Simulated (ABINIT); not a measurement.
# NbAgO3 (Pm-3m): G0W0 with ABINIT, start to end, part 2 of 3

Aim: the G0W0 gap of NbAgO3 (Pm-3m) on LDA, step by step.

ABINIT 10.8.3.22 (patched build); LDA and many-body steps on it, plane waves. Known limits of the many-body steps: not at the basis limit; d shell near the gap, gap tends to lie low; no spin-orbit coupling; coarse k mesh.

So far. Step 2 (Ground state): The gap is indirect, with the least direct gap 0.20 eV higher.

## 3. Bands along the symmetry lines

Level of this step: DFT, LDA, plane waves, norm-conserving pseudopotentials (ABINIT).

Levels along a band path, at the cheap level, show where the edges lie and whether the meshes to come will hold them.

run.abi reads:

```
acell 3*1.0 Angstrom
rprim 
  4.023986000000 0.000000000000 0.000000000000
  0.000000000000 4.023986000000 0.000000000000
  0.000000000000 0.000000000000 4.023986000000
ntypat 3
znucl 41 47 8
natom 5
typat 1 2 3 3 3
xred 
  0.000000000000 0.000000000000 0.000000000000
  0.500000000000 0.500000000000 0.500000000000
  0.500000000000 0.000000000000 0.000000000000
  0.000000000000 0.500000000000 0.000000000000
  0.000000000000 0.000000000000 0.500000000000
pp_dirpath "pseudos"
pseudos "Nb.upf, Ag.upf, O.upf"
ecut 39
iscf -2
irdden 1
kptopt 0
nkpt 50
kpt 
  0.00000000 0.00000000 0.00000000
  0.00000000 0.06250000 0.00000000
  0.00000000 0.12500000 0.00000000
  0.00000000 0.18750000 0.00000000
  0.00000000 0.25000000 0.00000000
  0.00000000 0.31250000 0.00000000
  0.00000000 0.37500000 0.00000000
  0.00000000 0.43750000 0.00000000
  0.00000000 0.50000000 0.00000000
  0.06250000 0.50000000 0.00000000
  0.12500000 0.50000000 0.00000000
  0.18750000 0.50000000 0.00000000
  0.25000000 0.50000000 0.00000000
  0.31250000 0.50000000 0.00000000
  0.37500000 0.50000000 0.00000000
  0.43750000 0.50000000 0.00000000
  0.50000000 0.50000000 0.00000000
  0.43750000 0.43750000 0.00000000
  0.37500000 0.37500000 0.00000000
  0.31250000 0.31250000 0.00000000
  0.25000000 0.25000000 0.00000000
  0.18750000 0.18750000 0.00000000
  0.12500000 0.12500000 0.00000000
  0.06250000 0.06250000 0.00000000
  0.00000000 0.00000000 0.00000000
  0.06250000 0.06250000 0.06250000
  0.12500000 0.12500000 0.12500000
  0.18750000 0.18750000 0.18750000
  0.25000000 0.25000000 0.25000000
  0.31250000 0.31250000 0.31250000
  0.37500000 0.37500000 0.37500000
  0.43750000 0.43750000 0.43750000
  0.50000000 0.50000000 0.50000000
  0.43750000 0.50000000 0.43750000
  0.37500000 0.50000000 0.37500000
  0.31250000 0.50000000 0.31250000
  0.25000000 0.50000000 0.25000000
  0.18750000 0.50000000 0.18750000
  0.12500000 0.50000000 0.12500000
  0.06250000 0.50000000 0.06250000
  0.00000000 0.50000000 0.00000000
  0.50000000 0.50000000 0.50000000
  0.50000000 0.50000000 0.43750000
  0.50000000 0.50000000 0.37500000
  0.50000000 0.50000000 0.31250000
  0.50000000 0.50000000 0.25000000
  0.50000000 0.50000000 0.18750000
  0.50000000 0.50000000 0.12500000
  0.50000000 0.50000000 0.06250000
  0.50000000 0.50000000 0.00000000
istwfk *1
nband 32
nbdbuf 2
tolwfr 1e-08
nstep 40
prtwf 0
prtvol 0
indata_prefix "in"
outdata_prefix "out"
tmpdata_prefix "tmp"
```

Command:

```sh
> abinit run.abi > log
```

Numbers of over 12 decimals in the logs are rounded to 6 here.

Output:

```text
.Version 10.8.3.22 of ABINIT. v10.8.2 released Aug 2026.

 Symmetries : space group Pm -3 m (#221); Bravais cP (primitive cubic)
[... echo of the input left out ...]
== DATASET  1 ==================================================================
-   mpi_nproc: 1, omp_nthreads: -1 (-1 if OMP is not activated)

--- !DatasetInfo
iteration_state: {dtset: 1, }
dimensions: {natom: 5, nkpt: 50, mband: 32, nsppol: 1, nspinor: 1, nspden: 1, mpw: 5148, }
cutoff_energies: {ecut:  39.0, pawecutdg:  -1.0, }
electrons: {nelect:   5.00000000E+01, charge:   0.00000000E+00, occopt:   1.00000000E+00, tsmear:   1.00000000E-02, }

 Real(R)+Recip(G) space primitive vectors, cartesian coordinates (Bohr,Bohr^-1):
 R(1)=  7.6042315  0.0000000  0.0000000  G(1)=  0.1315057  0.0000000  0.0000000
 R(2)=  0.0000000  7.6042315  0.0000000  G(2)=  0.0000000  0.1315057  0.0000000
 R(3)=  0.0000000  0.0000000  7.6042315  G(3)=  0.0000000  0.0000000  0.1315057
 Unit cell volume ucvol=  4.3970964E+02 bohr^3
 Angles (23,13,12)=  9.00000000E+01  9.00000000E+01  9.00000000E+01 degrees

 getcut: wavevector=  0.0000  0.0000  0.0000  ngfft=  45  45  45
         ecut(hartree)=     39.000   => boxcut(ratio)=   2.05826

--- Pseudopotential description ------------------------------------------------
- Nb Generated using ONCVPSP code by D. R. Hamann
- 41.00000  13.00000  180309                  znucl, zion, pspdat
12 -1012 2 -1 1640                            pspcod,pspxc,lmax,lloc,mmax
     nproj     2     2     2
  pspatm : epsatm=   15.61732872
         --- l  ekb(1:nproj) -->
             0   12.968753    1.356713
             1    7.783501    0.786085
             2    3.475994    1.080394
 pspatm: atomic psp has been read  and splines computed

- Ag Generated using ONCVPSP code by D. R. Hamann
- 47.00000  19.00000  180309                  znucl, zion, pspdat
12 -1012 2 -1 1484                            pspcod,pspxc,lmax,lloc,mmax
     nproj     2     2     2
  pspatm : epsatm=   27.75151743
         --- l  ekb(1:nproj) -->
[...]
pspatm: atomic psp has been read  and splines computed

- O Generated using ONCVPSP code by D. R. Hamann
-  8.00000   6.00000  201201                  znucl, zion, pspdat
12 -1012 2 -1 926                             pspcod,pspxc,lmax,lloc,mmax
     nproj     2     2     1
  pspatm : epsatm=    6.27558587
         --- l  ekb(1:nproj) -->
[...]
2   -1.033686
 pspatm: atomic psp has been read  and splines computed

--------------------------------------------------------------------------------

================================================================================
 prteigrs : about to open file out_EIG
 Non-SCF case, kpt    1 (  0.00000  0.00000  0.00000), residuals and eigenvalues=
  3.15E-09  8.75E-09  1.01E-09  1.73E-09  3.53E-09  1.18E-09  1.96E-09  4.37E-09
[...]
Non-SCF case, kpt   49 (  0.50000  0.50000  0.06250), residuals and eigenvalues=
[...]
5.0960E-01  5.0960E-01
 Non-SCF case, kpt   50 (  0.50000  0.50000  0.00000), residuals and eigenvalues=
[...]
1.4596E-01  1.5728E-01  1.6389E-01  1.6632E-01  1.9118E-01  1.9118E-01
  2.1416E-01  3.5370E-01  3.5370E-01  3.8152E-01  4.0688E-01  4.4597E-01
  5.0773E-01  5.0773E-01

--- !ResultsGS
iteration_state: {dtset: 1, }
comment   : Summary of ground state results
lattice_vectors:
- [  7.6042315,   0.0000000,   0.0000000, ]
- [  0.0000000,   7.6042315,   0.0000000, ]
- [  0.0000000,   0.0000000,   7.6042315, ]
lattice_lengths: [   7.60423,    7.60423,    7.60423, ]
lattice_angles: [ 90.000,  90.000,  90.000, ] # degrees, (23, 13, 12)
lattice_volume:   4.3970964E+02
convergence: {deltae:  0.000E+00, res2:  0.000E+00, residm:  9.967E-09, diffor:  0.000E+00, }
etotal    :  -2.66940810E+02
entropy   :   0.00000000E+00
fermie    :   2.14156995E-01
cartesian_stress_tensor: null
pressure_GPa: null
xred      :
- [  0.0000E+00,   0.0000E+00,   0.0000E+00, Nb]
- [  5.0000E-01,   5.0000E-01,   5.0000E-01, Ag]
- [  5.0000E-01,   0.0000E+00,   0.0000E+00,  O]
- [  0.0000E+00,   5.0000E-01,   0.0000E+00,  O]
- [  0.0000E+00,   0.0000E+00,   5.0000E-01,  O]
cartesian_forces: null
force_length_stats: {min: null, max: null, mean: null, }

 Integrated electronic density in atomic spheres:
 ------------------------------------------------
 Atom  Sphere_radius  Integrated_density
[...]
================================================================================

 ----iterations are completed or convergence reached----

 Mean square residual over all n,k,spin=   53.223E-10; max=  99.675E-10
 reduced coordinates (array xred) for    5 atoms
[...]
0.000000000000      0.500000000000      0.000000000000
       0.000000000000      0.000000000000      0.500000000000

 cartesian coordinates (angstrom) at end:
    1      0.000000     0.000000     0.000000
    2      2.011993     2.011993     2.011993
    3      2.011993     0.000000     0.000000
    4      0.000000     2.011993     0.000000
    5      0.000000     0.000000     2.011993
 length scales=  1.889726125908  1.889726125908  1.889726125908 bohr
              =  1.000000000000  1.000000000000  1.000000000000 angstroms
 prteigrs : about to open file out_EIG
 Eigenvalues (hartree) for nkpt=  50  k points:
 kpt#   1, nband= 32, wtk=  1.00000, kpt=  0.0000  0.0000  0.0000 (reduced coord)
[...]
kpt#   2, nband= 32, wtk=  1.00000, kpt=  0.0000  0.0625  0.0000 (reduced coord)
[...]
kpt#   3, nband= 32, wtk=  1.00000, kpt=  0.0000  0.1250  0.0000 (reduced coord)
[...]
kpt#  49, nband= 32, wtk=  1.00000, kpt=  0.5000  0.5000  0.0625 (reduced coord)
[...]
kpt#  50, nband= 32, wtk=  1.00000, kpt=  0.5000  0.5000  0.0000 (reduced coord)
[...]
0.13262    0.13262    0.14596    0.15728    0.16389    0.16632    0.19118    0.19118
   0.21416    0.35370    0.35370    0.38152    0.40688    0.44597    0.50773    0.50773

== END DATASET(S) ==============================================================
================================================================================

 -outvars: echo values of variables after computation  --------
            nband          32
             nkpt          50
          spgroup         221
 [... the other variables as echoed above ...]

 Calculation completed.
```

Run time: 2.8 min. Hardware: 1 MPI rank of Arm Neoverse V1, shared host; peak memory 0.18 GiB.

This step gave:

```yaml
gap: 1.309 eV
k_of_the_valence_top: 0.5, 0.5, 0
k_of_the_conduction_bottom: 0, 0.5, 0
least_direct_gap: 1.513 eV
```

The gap is 1.309 eV, as in the run before at this level.

Electronic bands along the path, in eV, zero at the top of the highest filled band:

```
    point  band 22  band 23  band 24  band 25  band 26  band 27  band 28  band 29
        Γ    -1.34    -1.10    -1.10    -1.10     1.46     1.46     1.46     1.50
  halfway    -1.38    -0.61    -0.60    -0.60     1.39     2.69     2.69     2.77
        X    -1.39    -0.27    -0.20    -0.20     1.31     3.77     3.77     4.63
  halfway    -1.02    -0.77    -0.52    -0.29     2.66     3.78     4.01     4.92
        M    -1.30    -0.63    -0.63     0.00     3.80     3.80     4.55     5.24
  halfway    -1.12    -0.75    -0.63    -0.58     2.64     2.72     2.98     4.00
        Γ    -1.34    -1.10    -1.10    -1.10     1.46     1.46     1.46     1.50
  halfway    -1.24    -0.85    -0.24    -0.24     2.76     3.44     3.44     4.41
        R    -1.30    -0.30    -0.30    -0.30     3.14     4.85     4.85     4.85
  halfway    -1.10    -0.41    -0.37    -0.26     3.28     3.85     4.30     4.63
        X    -1.39    -0.27    -0.20    -0.20     1.31     3.77     3.77     4.63
jump to R    -1.30    -0.30    -0.30    -0.30     3.14     4.85     4.85     4.85
  halfway    -1.29    -0.37    -0.37    -0.14     3.88     4.18     4.18     4.92
        M    -1.30    -0.63    -0.63     0.00     3.80     3.80     4.55     5.24
```

## 4. Empty states on the mesh, 2×2×2 mesh, 142 bands

The sums over transitions need many empty states on a uniform mesh; this step solves for them.

run.abi reads:

```
acell 3*1.0 Angstrom
rprim 
  4.023986000000 0.000000000000 0.000000000000
  0.000000000000 4.023986000000 0.000000000000
  0.000000000000 0.000000000000 4.023986000000
ntypat 3
znucl 41 47 8
natom 5
typat 1 2 3 3 3
xred 
  0.000000000000 0.000000000000 0.000000000000
  0.500000000000 0.500000000000 0.500000000000
  0.500000000000 0.000000000000 0.000000000000
  0.000000000000 0.500000000000 0.000000000000
  0.000000000000 0.000000000000 0.500000000000
pp_dirpath "pseudos"
pseudos "Nb.upf, Ag.upf, O.upf"
ecut 39
ngkpt 2 2 2
nshiftk 1
shiftk 0 0 0
kptopt 1
chksymbreak 0
iscf -2
irdden 1
istwfk *1
nband 142
nbdbuf 12
tolwfr 1e-09
nstep 60
prtvol 0
indata_prefix "in"
outdata_prefix "out"
tmpdata_prefix "tmp"
```

Command:

```sh
> abinit run.abi > log
```

Output:

```text
.Version 10.8.3.22 of ABINIT. v10.8.2 released Aug 2026.

 Symmetries : space group Pm -3 m (#221); Bravais cP (primitive cubic)
[... echo of the input left out ...]
== DATASET  1 ==================================================================
-   mpi_nproc: 1, omp_nthreads: -1 (-1 if OMP is not activated)

--- !DatasetInfo
iteration_state: {dtset: 1, }
dimensions: {natom: 5, nkpt: 4, mband: 142, nsppol: 1, nspinor: 1, nspden: 1, mpw: 5137, }
cutoff_energies: {ecut:  39.0, pawecutdg:  -1.0, }
electrons: {nelect:   5.00000000E+01, charge:   0.00000000E+00, occopt:   1.00000000E+00, tsmear:   1.00000000E-02, }

 Real(R)+Recip(G) space primitive vectors, cartesian coordinates (Bohr,Bohr^-1):
 R(1)=  7.6042315  0.0000000  0.0000000  G(1)=  0.1315057  0.0000000  0.0000000
 R(2)=  0.0000000  7.6042315  0.0000000  G(2)=  0.0000000  0.1315057  0.0000000
 R(3)=  0.0000000  0.0000000  7.6042315  G(3)=  0.0000000  0.0000000  0.1315057
 Unit cell volume ucvol=  4.3970964E+02 bohr^3
 Angles (23,13,12)=  9.00000000E+01  9.00000000E+01  9.00000000E+01 degrees

 getcut: wavevector=  0.0000  0.0000  0.0000  ngfft=  45  45  45
         ecut(hartree)=     39.000   => boxcut(ratio)=   2.05826

--- Pseudopotential description ------------------------------------------------
- Nb Generated using ONCVPSP code by D. R. Hamann
- 41.00000  13.00000  180309                  znucl, zion, pspdat
12 -1012 2 -1 1640                            pspcod,pspxc,lmax,lloc,mmax
     nproj     2     2     2
  pspatm : epsatm=   15.61732872
         --- l  ekb(1:nproj) -->
             0   12.968753    1.356713
             1    7.783501    0.786085
             2    3.475994    1.080394
 pspatm: atomic psp has been read  and splines computed

- Ag Generated using ONCVPSP code by D. R. Hamann
- 47.00000  19.00000  180309                  znucl, zion, pspdat
12 -1012 2 -1 1484                            pspcod,pspxc,lmax,lloc,mmax
     nproj     2     2     2
  pspatm : epsatm=   27.75151743
         --- l  ekb(1:nproj) -->
[...]
pspatm: atomic psp has been read  and splines computed

- O Generated using ONCVPSP code by D. R. Hamann
-  8.00000   6.00000  201201                  znucl, zion, pspdat
12 -1012 2 -1 926                             pspcod,pspxc,lmax,lloc,mmax
     nproj     2     2     1
  pspatm : epsatm=    6.27558587
         --- l  ekb(1:nproj) -->
[...]
2   -1.033686
 pspatm: atomic psp has been read  and splines computed

--------------------------------------------------------------------------------

================================================================================
 prteigrs : about to open file out_EIG
 Non-SCF case, kpt    1 (  0.00000  0.00000  0.00000), residuals and eigenvalues=
  3.44E-10  1.60E-10  2.39E-10  4.11E-10  3.62E-10  1.28E-10  1.29E-10  1.84E-10
  9.40E-10  5.07E-10  9.30E-10  8.70E-11  4.71E-10  6.54E-10  8.25E-11  1.27E-10
  1.06E-10  1.20E-10  9.53E-10  7.93E-11  1.12E-10  1.32E-10  1.54E-10  2.46E-10
[...]
1.72E-08  8.19E-06  2.25E-06  3.36E-06  9.26E-05  8.36E-07
 -3.0516E+00 -1.8106E+00 -1.7139E+00 -1.7139E+00 -1.7139E+00 -9.3303E-01
 -9.3303E-01 -9.3303E-01 -4.1798E-01 -3.9664E-01 -3.9664E-01  1.0770E-01
[...]
2.9789E+00  2.9789E+00  2.9789E+00  2.9997E+00  3.0027E+00  3.0028E+00
  3.0543E+00  3.0543E+00  3.0588E+00  3.0614E+00
 prteigrs : prtvol=0 or 1, do not print more k-points.

--- !ResultsGS
iteration_state: {dtset: 1, }
comment   : Summary of ground state results
lattice_vectors:
- [  7.6042315,   0.0000000,   0.0000000, ]
- [  0.0000000,   7.6042315,   0.0000000, ]
- [  0.0000000,   0.0000000,   7.6042315, ]
lattice_lengths: [   7.60423,    7.60423,    7.60423, ]
lattice_angles: [ 90.000,  90.000,  90.000, ] # degrees, (23, 13, 12)
lattice_volume:   4.3970964E+02
convergence: {deltae:  0.000E+00, res2:  0.000E+00, residm:  9.974E-10, diffor:  0.000E+00, }
etotal    :  -2.66940810E+02
entropy   :   0.00000000E+00
fermie    :   2.14156995E-01
cartesian_stress_tensor: null
pressure_GPa: null
xred      :
- [  0.0000E+00,   0.0000E+00,   0.0000E+00, Nb]
- [  5.0000E-01,   5.0000E-01,   5.0000E-01, Ag]
- [  5.0000E-01,   0.0000E+00,   0.0000E+00,  O]
- [  0.0000E+00,   5.0000E-01,   0.0000E+00,  O]
- [  0.0000E+00,   0.0000E+00,   5.0000E-01,  O]
cartesian_forces: null
force_length_stats: {min: null, max: null, mean: null, }

 Integrated electronic density in atomic spheres:
 ------------------------------------------------
 Atom  Sphere_radius  Integrated_density
[...]
================================================================================

 ----iterations are completed or convergence reached----

 Mean square residual over all n,k,spin=   36.766E-11; max=  99.738E-11
 reduced coordinates (array xred) for    5 atoms
[...]
0.000000000000      0.500000000000      0.000000000000
       0.000000000000      0.000000000000      0.500000000000

 cartesian coordinates (angstrom) at end:
    1      0.000000     0.000000     0.000000
    2      2.011993     2.011993     2.011993
    3      2.011993     0.000000     0.000000
    4      0.000000     2.011993     0.000000
    5      0.000000     0.000000     2.011993
 length scales=  1.889726125908  1.889726125908  1.889726125908 bohr
              =  1.000000000000  1.000000000000  1.000000000000 angstroms
 prteigrs : about to open file out_EIG
 Eigenvalues (hartree) for nkpt=   4  k points:
 kpt#   1, nband=142, wtk=  0.12500, kpt=  0.0000  0.0000  0.0000 (reduced coord)
[...]
2.77790    2.81049    2.81049    2.82939    2.82939    2.82939    2.87855    2.87855
   2.87855    2.89746    2.89746    2.89746    2.97889    2.97889    2.97889    2.99970
   3.00274    3.00276    3.05434    3.05434    3.05882    3.06138
 prteigrs : prtvol=0 or 1, do not print more k-points.

== END DATASET(S) ==============================================================
================================================================================

 -outvars: echo values of variables after computation  --------
            nband         142
             nkpt           4
          spgroup         221
 [... the other variables as echoed above ...]

 Calculation completed.
```

It took 97 s on 1 MPI rank; peak memory 0.11 GiB.

This step gave:

| Quantity | Value |
| --- | --- |
| gap | 1.309 eV |
| k of the valence top | 0.5, 0.5, 0 |
| k of the conduction bottom | 0.5, 0, 0 |
| least direct gap | 1.513 eV |
| k points computed | 4 |
| lowest point of the top converged band, above the valence top | 70.6544 eV |

On this mesh the gap is 1.309 eV.

## 5. Screening, 2×2×2 mesh, 130 bands, screening to 176.9 eV

The RPA dielectric matrix is built and inverted for each q.

This step: RPA screening on LDA, plane waves, norm-conserving pseudopotentials.

run.abi: that of step 4 with these lines changed.

```diff
@@ -23,10 +23,11 @@
 chksymbreak 0
-iscf -2
-irdden 1
 istwfk *1
-nband 142
-nbdbuf 12
-tolwfr 1e-09
-nstep 60
-prtvol 0
+occopt 1
+irdwfk 1
+optdriver 3
+nband 130
+ecuteps 6.5
+inclvkb 2
+awtr 1
+symchi 1
 indata_prefix "in"
```

Command:

```sh
> abinit run.abi > log
```

Output:

```text
.Version 10.8.3.22 of ABINIT. v10.8.2 released Aug 2026.

 Symmetries : space group Pm -3 m (#221); Bravais cP (primitive cubic)
[... echo of the input left out ...]
== DATASET  1 ==================================================================
-   mpi_nproc: 1, omp_nthreads: -1 (-1 if OMP is not activated)

--- !DatasetInfo
iteration_state: {dtset: 1, }
dimensions: {natom: 5, nkpt: 4, mband: 130, nsppol: 1, nspinor: 1, nspden: 1, mpw: 5137, }
cutoff_energies: {ecut:  39.0, pawecutdg:  -1.0, }
electrons: {nelect:   5.00000000E+01, charge:   0.00000000E+00, occopt:   1.00000000E+00, tsmear:   1.00000000E-02, }

 SCREENING: Calculation of the susceptibility and dielectric matrices

 Based on a program developped by R.W. Godby, V. Olevano, G. Onida, and L. Reining.
 Incorporated in ABINIT by V. Olevano, G.-M. Rignanese, and M. Torrent.
.Using double precision arithmetic ; gwpc =  8

[... cell and pseudopotentials left out ...]
--------------------------------------------------------------------------------

 ==== K-mesh for the wavefunctions ====
 Number of points in the irreducible wedge :     4
[... list of points left out ...]
 Together with 48 symmetry operations and time-reversal symmetry
 yields     8 points in the full Brillouin Zone.

 ==== Q-mesh for the screening function ====
 Number of points in the irreducible wedge :     4
[... list of points left out ...]
 Together with 48 symmetry operations and time-reversal symmetry
 yields     8 points in the full Brillouin Zone.

 setmesh: FFT mesh size selected  =    32x   32x   32
          total number of points  =        32768

 vcoul_init : cutoff-mode = AUXILIARY_FUNCTION
 q-points for optical limit:   1
     1)      0.000010    0.000020    0.000030

- screening: taking advantage of time-reversal symmetry
- Maximum band index for partially occupied states nbvw = 25
- Remaining bands to be divided among processors   nbcw = 105
- Number of bands treated by each node ~105

 Number of electrons calculated from density =   50.0000; Expected =   50.0000
 average of density, n =  0.113711
 r_s =    1.2805
 omega_plasma =   32.5280 [eV]

 calculating chi0 at frequencies [eV] :
  1    0.000000E+00    0.000000E+00
  2    0.000000E+00    3.252802E+01

--------------------------------------------------------------------------------
  q-point number  1        q = ( 0.000000, 0.000000, 0.000000) [r.l.u.]
--------------------------------------------------------------------------------
[... chi0 elements left out ...]
 For q-point:  0.000010 0.000020 0.000030
  dielectric constant =  18.3022
  dielectric constant without local fields =  19.3074

  Average fulfillment of the sum rule on Im[epsilon] for q-point    1 :     59.71  [%]
[... wings left out ...]
  q-point number  2        q = ( 0.500000, 0.000000, 0.000000) [r.l.u.]
--------------------------------------------------------------------------------
[... chi0 elements left out ...]
  Average fulfillment of the sum rule on Im[epsilon] for q-point    2 :     67.49  [%]

 [... 2 further q-points ...]
```

Elapsed: 70 s, on 1 MPI rank; peak memory 0.39 GiB.

This step gave:

| Quantity | Value |
| --- | --- |
| ε∞ with local fields, on this mesh, along the program's q direction | 18.30 |
| the same without local fields | 19.31 |
| plasma frequency | 32.53 eV |
| plane waves in the screening matrix | 365 |

Local fields lower ε∞ by 5 %. On a Γ-centred mesh this coarse the value itself is usually too large, while a short band sum pulls it down.

[end of part 2 of 3]

[Paths, hosts, dates, memory and timing lines, banners, echoed tables and standing remarks are left out of the program output.]

[Logs are printed without paths, hosts, clocks, repeated set-up lines and the standing remarks that a program may print on its own settings, such as how far it seeks lower states.]

[Runs of the session that timed out or met a known fault of the program may be left out.]

[Hosts, paths, dates, database ids (printed as entryN), source tags and the programs' standing remarks are cut or masked in the printed files.]

[G0W0 gaps are taken among the corrected bands and points alone; a level outside them can change the order at an edge.]

[Where the unnamed code stands beside ABINIT at settings called matched, ABINIT's density can come from a denser mesh and the files from another edition; pairs whose starting gaps differed by over 0.03 eV were left out, so agreement reads better than it is.]
